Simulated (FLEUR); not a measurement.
## ErSb: parallel and opposed starts

Aim: find out whether ErSb carries moments, and which collinear order costs least.

Method: PBE with U = 6.7 eV, J = 0.7 eV on Er f; all-electron FLAPW, Dirac cores, scalar-relativistic bands, in FLEUR MaX-R8.1.

Most raw output is cut from this account.

## Step 1: Starting point

Symmetry: Fm-3m, No. 225, cubic system. Conventional cell: a = 6.106 Å, b = 6.106 Å, c = 6.106 Å, α = 90.00°, β = 90.00°, γ = 90.00°. Er has 6 Sb at 3.05 Å nearest. Nearest to Sb lie 6 Er at 3.05 Å. Farther neighbours are not listed.

Coordinates:

```
Er Sb
1.0
     0.00000    3.05300    3.05300
     3.05300    0.00000    3.05300
     3.05300    3.05300    0.00000
Er Sb
1 1
Cartesian
  0.0000 0.0000 0.0000
  3.0530 3.0530 3.0530
```

## Step 2: Order 1, typed as ferro +

The parallel start is the test of whether parallel moments hold. The U counters the self-interaction that shrinks the moments of a localised shell.

The file n_mmp_mat seeds the f occupations with whole cubic orbitals by Hund's first rule, so that the U acts from the first pass. inpgen writes inp.xml from crystal.txt; cutoffs, mixing, functional, smearing and local orbitals are then set in the file. The k list default-1 (kpts.xml, not shown) is a Γ-centred 6×6×6 mesh; where the ranks do not divide the number of points, some are split in two of half the weight.

inp.xml reads:

```
<?xml version="1.0" encoding="UTF-8" standalone="no"?>
<fleurInput fleurInputVersion="0.39">
   <comment>
      ErSb
   </comment>
   <calculationSetup>
      <cutoffs Kmax="3.6" Gmax="10.8" GmaxXC="10.8" numbands="0"/>
      <scfLoop itmax="130" minDistance="0.0001" maxIterBroyd="15" imix="Anderson" alpha="0.05" precondParam="0.0" spinf="2.0" sdNocoIR="T"/>
      <coreElectrons ctail="T" frcor="F" kcrel="0" coretail_lmax="0"/>
      <xcFunctional name="pbe" relativisticCorrections="F"/>
      <magnetism jspins="2"/>
      <soc l_soc="F" theta="0.0" phi="0.0" spav="F"/>
      <expertModes spex="0" secvar="F"/>
      <geometryOptimization l_f="F" forcealpha="1.0" forcemix="BFGS" epsdisp="0.00001" epsforce="0.00001"/>
      <ldaU l_linMix="F" mixParam="0.05" spinf="1.0"/>
   </calculationSetup>
   <cell>
      <bzIntegration valenceElectrons="37.0" mode="hist" fermiSmearingEnergy="0.00293995">
         <kPointListSelection listName="default-1"/>
         <xi:include xmlns:xi="http://www.w3.org/2001/XInclude" href="kpts.xml"> </xi:include>
      </bzIntegration>
      <xi:include xmlns:xi="http://www.w3.org/2001/XInclude" href="sym.xml"> </xi:include>
      <bulkLattice scale="1.0">
         <bravaisMatrix>
            <row-1>    0.0000000000000000     5.7693338584037992     5.7693338584037992</row-1>
            <row-2>    5.7693338584037992     0.0000000000000000     5.7693338584037992</row-2>
            <row-3>    5.7693338584037992     5.7693338584037992     0.0000000000000000</row-3>
         </bravaisMatrix>
      </bulkLattice>
   </cell>
   <atomSpecies>
      <species name="Erbium (Er3.000" element="Er" atomicNumber="68">
         <mtSphere radius="2.8" gridPoints="925" logIncrement="0.014"/>
         <atomicCutoffs lmax="10" lnonsphr="8"/>
         <electronConfig flipSpins="F">
            <coreConfig>(1s1/2) (2s1/2) (2p1/2) (2p3/2) (3s1/2) (3p1/2) (3p3/2) (4s1/2) (3d3/2) (3d5/2) (4p1/2) (4p3/2) (4d3/2) (4d5/2)</coreConfig>
            <valenceConfig>(5s1/2) (5p1/2) (5p3/2) (6s1/2) (4f5/2) (4f7/2)</valenceConfig>
            <stateOccupation state="(4f5/2)" spinUp="3.0" spinDown="2.1428571428571"/>
            <stateOccupation state="(4f7/2)" spinUp="4.0" spinDown="2.8571428571429"/>
         </electronConfig>
         <energyParameters s="6" p="6" d="5" f="4"/>
         <ldaU l="3" U="6.7" J="0.7" l_amf="F"/>
         <lo type="SCLO" l="0" n="5" eDeriv="0"/>
         <lo type="SCLO" l="1" n="5" eDeriv="0"/>
      </species>
      <species name="Antimony (Sb)" element="Sb" atomicNumber="51">
         <mtSphere radius="2.8" gridPoints="925" logIncrement="0.014"/>
         <atomicCutoffs lmax="10" lnonsphr="8"/>
         <electronConfig flipSpins="F">
            <coreConfig>(1s1/2) (2s1/2) (2p1/2) (2p3/2) (3s1/2) (3p1/2) (3p3/2) (4s1/2) (3d3/2) (3d5/2) (4p1/2) (4p3/2)</coreConfig>
            <valenceConfig>(5s1/2) (4d3/2) (4d5/2) (5p1/2) (5p3/2)</valenceConfig>
            <stateOccupation state="(5p1/2)" spinUp="0.500000" spinDown="0.500000"/>
            <stateOccupation state="(5p3/2)" spinUp="1.000000" spinDown="1.000000"/>
         </electronConfig>
         <energyParameters s="5" p="5" d="5" f="4"/>
         <lo type="SCLO" l="2" n="4" eDeriv="0"/>
      </species>
   </atomSpecies>
   <atomGroups>
      <atomGroup species="Erbium (Er3.000">
         <relPos label="                   1">.0000000000 .0000000000 .0000000000</relPos>
         <force calculate="T" relaxXYZ="TTT"/>
      </atomGroup>
      <atomGroup species="Antimony (Sb)">
         <relPos label="                   2">1.000/2.000 1.000/2.000 1.000/2.000</relPos>
         <force calculate="T" relaxXYZ="TTT"/>
      </atomGroup>
   </atomGroups>
   <output dos="F" band="F" slice="F">
      <bandDOS minEnergy="-.5*Htr" maxEnergy="0.5*Htr" sigma="0.015" storeEVData="T"/>
      <plotting iplot="0" polar="F">
         <plot TwoD="T" vec1="  1.0  0.0  0.0" vec2="  0.0  1.0  0.0" vec3="  0.0  0.0  1.0" zero="  0.0  0.0  0.0" file="plot"/>
      </plotting>
      <moessbauerParams electricFieldGradient="F" isomerShift="F" coreHyperfine="F" valenceHyperfine="F"/>
   </output>
</fleurInput>
```

crystal.txt reads:

```
ErSb
&input film=F cartesian=F /
0.00000000000  3.05300000000  3.05300000000
3.05300000000  0.00000000000  3.05300000000
3.05300000000  3.05300000000  0.00000000000
1.8897261246
1.0 1.0 1.0

2
68 0.00000000000  0.00000000000  0.00000000000 : 3.000
51 0.50000000000  0.50000000000  0.50000000000

&kpt div1=6 div2=6 div3=6 gamma=T /
```

Launch:

```console
$ OMP_NUM_THREADS=1 inpgen -f crystal.txt > inpgen.log  # inp.xml is then edited as shown
$ OMP_NUM_THREADS=1 mpirun -n 4 fleur_MPI > fleur.log
```

Wall time 20 s (4 MPI ranks of Arm Neoverse V2, shared host); peak memory 0.24 GiB; 80 s of CPU time.

Numbers from this step:

| Property | Result |
| --- | --- |
| free energy | -532892.2988 eV |
| program's band gap on this mesh (in a metal only a level spacing) | 0.006789 eV |
| magnetization | 2.964 μB |
| final state | ferromagnetic |
| largest moment | 2.951 μB |

After 28 cycles the largest moment stands at 2.95 μB.

## Step 3: Order 2, typed as antiferro q=(0,0,1/2) +-

Another pattern of signs weighs the neighbour shells otherwise.

This order needs a doubled cell of 4 atoms. The mesh is halved along the doubled vector, so that both cells sample the same points. The k list default-1 (kpts.xml, not shown) is a Γ-centred 6×6×3 mesh.

Changes to inp.xml since step 2:

```diff
@@ -17,3 +17,3 @@
    <cell>
-      <bzIntegration valenceElectrons="37.0" mode="hist" fermiSmearingEnergy="0.00293995">
+      <bzIntegration valenceElectrons="74.0" mode="hist" fermiSmearingEnergy="0.00293995">
          <kPointListSelection listName="default-1"/>
@@ -26,3 +26,3 @@
             <row-2>    5.7693338584037992     0.0000000000000000     5.7693338584037992</row-2>
-            <row-3>    5.7693338584037992     5.7693338584037992     0.0000000000000000</row-3>
+            <row-3>   11.5386677168075984    11.5386677168075984     0.0000000000000000</row-3>
          </bravaisMatrix>
@@ -39,2 +39,16 @@
             <stateOccupation state="(4f7/2)" spinUp="4.0" spinDown="2.8571428571429"/>
+         </electronConfig>
+         <energyParameters s="6" p="6" d="5" f="4"/>
+         <ldaU l="3" U="6.7" J="0.7" l_amf="F"/>
+         <lo type="SCLO" l="0" n="5" eDeriv="0"/>
+         <lo type="SCLO" l="1" n="5" eDeriv="0"/>
+      </species>
+      <species name="Erbium (Er-3.000" element="Er" atomicNumber="68">
+         <mtSphere radius="2.8" gridPoints="925" logIncrement="0.014"/>
+         <atomicCutoffs lmax="10" lnonsphr="8"/>
+         <electronConfig flipSpins="F">
+            <coreConfig>(1s1/2) (2s1/2) (2p1/2) (2p3/2) (3s1/2) (3p1/2) (3p3/2) (4s1/2) (3d3/2) (3d5/2) (4p1/2) (4p3/2) (4d3/2) (4d5/2)</coreConfig>
+            <valenceConfig>(5s1/2) (5p1/2) (5p3/2) (6s1/2) (4f5/2) (4f7/2)</valenceConfig>
+            <stateOccupation state="(4f5/2)" spinUp="2.1428571428571" spinDown="3.0"/>
+            <stateOccupation state="(4f7/2)" spinUp="2.8571428571429" spinDown="4.0"/>
          </electronConfig>
@@ -63,4 +77,9 @@
       </atomGroup>
+      <atomGroup species="Erbium (Er-3.000">
+         <relPos label="                   2">.0000000000 .0000000000 1.000/2.000</relPos>
+         <force calculate="T" relaxXYZ="TTT"/>
+      </atomGroup>
       <atomGroup species="Antimony (Sb)">
-         <relPos label="                   2">1.000/2.000 1.000/2.000 1.000/2.000</relPos>
+         <relPos label="                   3">1.000/2.000 1.000/2.000 1.000/4.000</relPos>
+         <relPos label="                   4">1.000/2.000 1.000/2.000 -1.000/4.000</relPos>
          <force calculate="T" relaxXYZ="TTT"/>
```

crystal.txt reads:

```
ErSb
&input film=F cartesian=F /
0.00000000000  3.05300000000  3.05300000000
3.05300000000  0.00000000000  3.05300000000
6.10600000000  6.10600000000  0.00000000000
1.8897261246
1.0 1.0 1.0

4
68 0.00000000000  0.00000000000  0.00000000000 : 3.000
68 0.00000000000  0.00000000000  0.50000000000 : -3.000
51 0.50000000000  0.50000000000  0.25000000000
51 0.50000000000  0.50000000000  0.75000000000

&kpt div1=6 div2=6 div3=3 gamma=T /
```

Run time: 4.4 min. Hardware: 4 MPI ranks; peak memory 0.53 GiB.

Spin moment in the muffin-tin sphere by atom:

```tsv
atom	spin moment in the muffin-tin sphere (μB)
Er1	2.95
Er2	-2.95
Sb3	0.00
Sb4	0.00
```

Numbers from this step:

- free energy: -1065784.5999 eV
- program's band gap on this mesh (in a metal only a level spacing): 0.3033 eV
- magnetization: 0 μB
- final state: antiferromagnetic

It lies 1.14 meV a seeded atom under the first start, and its largest moment is 2.95 μB against 2.95 μB.

## Step 4: Order 3, typed as antiferro q=(0,1/2,1/2) +-

This order needs a doubled cell of 4 atoms. The mesh is halved along the doubled vector, so that both cells sample the same points. The k list default-1 (kpts.xml, not shown) is a Γ-centred 6×3×6 mesh.

Changes to inp.xml since step 3:

```diff
@@ -25,4 +25,4 @@
             <row-1>    0.0000000000000000     5.7693338584037992     5.7693338584037992</row-1>
-            <row-2>    5.7693338584037992     0.0000000000000000     5.7693338584037992</row-2>
-            <row-3>   11.5386677168075984    11.5386677168075984     0.0000000000000000</row-3>
+            <row-2>   11.5386677168075984     0.0000000000000000    11.5386677168075984</row-2>
+            <row-3>   11.5386677168075984     5.7693338584037992     5.7693338584037992</row-3>
          </bravaisMatrix>
@@ -78,3 +78,3 @@
       <atomGroup species="Erbium (Er-3.000">
-         <relPos label="                   2">.0000000000 .0000000000 1.000/2.000</relPos>
+         <relPos label="                   2">.0000000000 1.000/2.000 .0000000000</relPos>
          <force calculate="T" relaxXYZ="TTT"/>
@@ -82,4 +82,7 @@
       <atomGroup species="Antimony (Sb)">
-         <relPos label="                   3">1.000/2.000 1.000/2.000 1.000/4.000</relPos>
-         <relPos label="                   4">1.000/2.000 1.000/2.000 -1.000/4.000</relPos>
+         <relPos label="                   3">1.000/2.000 .0000000000 1.000/2.000</relPos>
+         <force calculate="T" relaxXYZ="TTT"/>
+      </atomGroup>
+      <atomGroup species="Antimony (Sb)">
+         <relPos label="                   4">1.000/2.000 1.000/2.000 1.000/2.000</relPos>
          <force calculate="T" relaxXYZ="TTT"/>
```

crystal.txt reads:

```
ErSb
&input film=F cartesian=F /
0.00000000000  3.05300000000  3.05300000000
6.10600000000  0.00000000000  6.10600000000
6.10600000000  3.05300000000  3.05300000000
1.8897261246
1.0 1.0 1.0

4
68 0.00000000000  0.00000000000  0.00000000000 : 3.000
68 0.00000000000  0.50000000000  0.00000000000 : -3.000
51 0.50000000000  0.00000000000  0.50000000000
51 0.50000000000  0.50000000000  0.50000000000

&kpt div1=6 div2=3 div3=6 gamma=T /
```

The job ended after 4.3 min (4 MPI ranks; peak memory 0.52 GiB; 17 min of CPU time).

Spin moment in the muffin-tin sphere by atom:

```tsv
atom	spin moment in the muffin-tin sphere (μB)
Er1	2.94
Er2	-2.94
Sb3	0.00
Sb4	0.00
```

This step gave:

| Quantity | Value |
| --- | --- |
| free energy | -1065784.5985 eV |
| program's band gap on this mesh (in a metal only a level spacing) | 0.2645 eV |
| magnetization | 0 μB |
| final state | antiferromagnetic |

It lies 0.427 meV a seeded atom under the first start, and its largest moment is 2.94 μB against 2.95 μB.

## Step 5: Another try

An input with a fault is tried, to see how the program answers.

Changes to inp.xml since step 2:

```diff
@@ -7,3 +7,3 @@
       <cutoffs Kmax="3.6" Gmax="10.8" GmaxXC="10.8" numbands="0"/>
-      <scfLoop itmax="130" minDistance="0.0001" maxIterBroyd="15" imix="Anderson" alpha="0.05" precondParam="0.0" spinf="2.0" sdNocoIR="T"/>
+      <scfLoop itmax="60" minDistance="0.0001" maxIterBroyd="15" imix="Anderson" alpha="0.05" precondParam="0.0" spinf="2.0" sdNocoIR="T"/>
       <coreElectrons ctail="T" frcor="F" kcrel="0" coretail_lmax="0"/>
@@ -15,3 +15,3 @@
       <ldaU l_linMix="F" mixParam="0.05" spinf="1.0"/>
-   </calculationSetup>
+   
    <cell>
```

crystal.txt is that of step 2.

Run time: 2.5 s. Hardware: 4 MPI ranks; peak memory 0.15 GiB.

The program refused the input before any cycle.

The program's message: “XML document file not parsable: inp.xml”

The fault in the input: a tag that isn't closed.

The file must be well-formed XML.

## Step 6: Ranking

Free energies are divided by the number of seeded atoms, so that cells of unlike size compare. Wavevectors q in the names are fractions of the primitive cell's reciprocal vectors.

Orders:

```tsv
start	final state	typed order kept	energy over the lowest (meV a seeded atom)	largest sphere moment (μB)	net moment (μB a primitive cell)	mesh matched	CPU time (s)
ferro +	ferromagnetic	yes	1.136	2.951	2.964	yes	80.24
antiferro q=(0,0,1/2) +-	antiferromagnetic	yes	0	2.948	0	yes	1061
antiferro q=(0,1/2,1/2) +-	antiferromagnetic	yes	0.7087	2.941	0	yes	1027
```

## Step 7: Spin–orbit coupling, moments along [001]

Spin–orbit coupling ties the spins to the lattice and lets orbital moments form.

A new self-consistent run of the start antiferro q=(0,0,1/2) +-, with the moments along z. Here n_mmp_mat seeds f states of whole m by Hund's three rules. The k list default-1 (kpts.xml, not shown) is a Γ-centred 6×6×3 mesh.

Changes to inp.xml since step 2:

```diff
@@ -6,3 +6,3 @@
    <calculationSetup>
-      <cutoffs Kmax="3.6" Gmax="10.8" GmaxXC="10.8" numbands="0"/>
+      <cutoffs Kmax="3.6" Gmax="10.8" GmaxXC="10.8" numbands="154"/>
       <scfLoop itmax="130" minDistance="0.0001" maxIterBroyd="15" imix="Anderson" alpha="0.05" precondParam="0.0" spinf="2.0" sdNocoIR="T"/>
@@ -11,3 +11,3 @@
       <magnetism jspins="2"/>
-      <soc l_soc="F" theta="0.0" phi="0.0" spav="F"/>
+      <soc l_soc="T" theta="0.0" phi="0.0" spav="F"/>
       <expertModes spex="0" secvar="F"/>
@@ -17,3 +17,3 @@
    <cell>
-      <bzIntegration valenceElectrons="37.0" mode="hist" fermiSmearingEnergy="0.00293995">
+      <bzIntegration valenceElectrons="74.0" mode="hist" fermiSmearingEnergy="0.00293995">
          <kPointListSelection listName="default-1"/>
@@ -26,3 +26,3 @@
             <row-2>    5.7693338584037992     0.0000000000000000     5.7693338584037992</row-2>
-            <row-3>    5.7693338584037992     5.7693338584037992     0.0000000000000000</row-3>
+            <row-3>   11.5386677168075984    11.5386677168075984     0.0000000000000000</row-3>
          </bravaisMatrix>
@@ -39,2 +39,16 @@
             <stateOccupation state="(4f7/2)" spinUp="4.0" spinDown="2.8571428571429"/>
+         </electronConfig>
+         <energyParameters s="6" p="6" d="5" f="4"/>
+         <ldaU l="3" U="6.7" J="0.7" l_amf="F"/>
+         <lo type="SCLO" l="0" n="5" eDeriv="0"/>
+         <lo type="SCLO" l="1" n="5" eDeriv="0"/>
+      </species>
+      <species name="Erbium (Er-3.000" element="Er" atomicNumber="68">
+         <mtSphere radius="2.8" gridPoints="925" logIncrement="0.014"/>
+         <atomicCutoffs lmax="10" lnonsphr="8"/>
+         <electronConfig flipSpins="F">
+            <coreConfig>(1s1/2) (2s1/2) (2p1/2) (2p3/2) (3s1/2) (3p1/2) (3p3/2) (4s1/2) (3d3/2) (3d5/2) (4p1/2) (4p3/2) (4d3/2) (4d5/2)</coreConfig>
+            <valenceConfig>(5s1/2) (5p1/2) (5p3/2) (6s1/2) (4f5/2) (4f7/2)</valenceConfig>
+            <stateOccupation state="(4f5/2)" spinUp="2.1428571428571" spinDown="3.0"/>
+            <stateOccupation state="(4f7/2)" spinUp="2.8571428571429" spinDown="4.0"/>
          </electronConfig>
@@ -63,4 +77,9 @@
       </atomGroup>
+      <atomGroup species="Erbium (Er-3.000">
+         <relPos label="                   2">.0000000000 .0000000000 1.000/2.000</relPos>
+         <force calculate="T" relaxXYZ="TTT"/>
+      </atomGroup>
       <atomGroup species="Antimony (Sb)">
-         <relPos label="                   2">1.000/2.000 1.000/2.000 1.000/2.000</relPos>
+         <relPos label="                   3">1.000/2.000 1.000/2.000 1.000/4.000</relPos>
+         <relPos label="                   4">1.000/2.000 1.000/2.000 -1.000/4.000</relPos>
          <force calculate="T" relaxXYZ="TTT"/>
```

crystal.txt reads:

```
ErSb
&input film=F cartesian=F /
0.00000000000  3.05300000000  3.05300000000
3.05300000000  0.00000000000  3.05300000000
6.10600000000  6.10600000000  0.00000000000
1.8897261246
1.0 1.0 1.0

4
68 0.00000000000  0.00000000000  0.00000000000 : 3.000
68 0.00000000000  0.00000000000  0.50000000000 : -3.000
51 0.50000000000  0.50000000000  0.25000000000
51 0.50000000000  0.50000000000  0.75000000000

&soc 0.0000000 0.0000000 /
&kpt div1=6 div2=6 div3=3 gamma=T /
```

Run time: 19 min. Hardware: 4 MPI ranks; peak memory 1 GiB.

The run was cut off at its time limit.

After 45 cycles the density distance stands at 9.1e-4 me/bohr³, above the threshold of 0.0001.

## Step 8: Results

```yaml
lowest_state_found: antiferromagnetic (typed antiferro q=(0,0,1/2) +-)
largest_site_spin_moment: 2.95 μB
next_finished_state: antiferromagnetic, 0.709 meV a seeded atom higher
```

In words: The lowest state found is antiferromagnetic, reached from the start antiferro q=(0,0,1/2) +-, with moments up to 2.95 μB. The two lowest states lie so close that the mesh, the functional or spin–orbit coupling could swap them. The self-consistent run with spin–orbit coupling gave no result. Only 3 starts were tried; other patterns of signs, canted and longer-period orders were not. Open f shells have many stationary orbital fillings, so the state need not be the lowest, and spin-only moments miss the orbital part. Under a U the differences between the orders can hold more than exchange, though the occupations look alike: the program's gaps run from 0.01 to 0.30 eV.

[Logs and program files are shortened in this print: banners, set-up blocks, solver, clock and traceback lines can be left out without a mark of their own.]

[Logs are printed without paths, hosts, clocks, repeated set-up lines and the standing remarks that a program may print on its own settings, such as how far it seeks lower states.]

[Hosts, paths, dates, database ids (printed as entryN), source tags and the programs' standing remarks are cut or masked in the printed files.]

[Where a cell is said to come from a database of computed structures, the database is the Materials Project.]
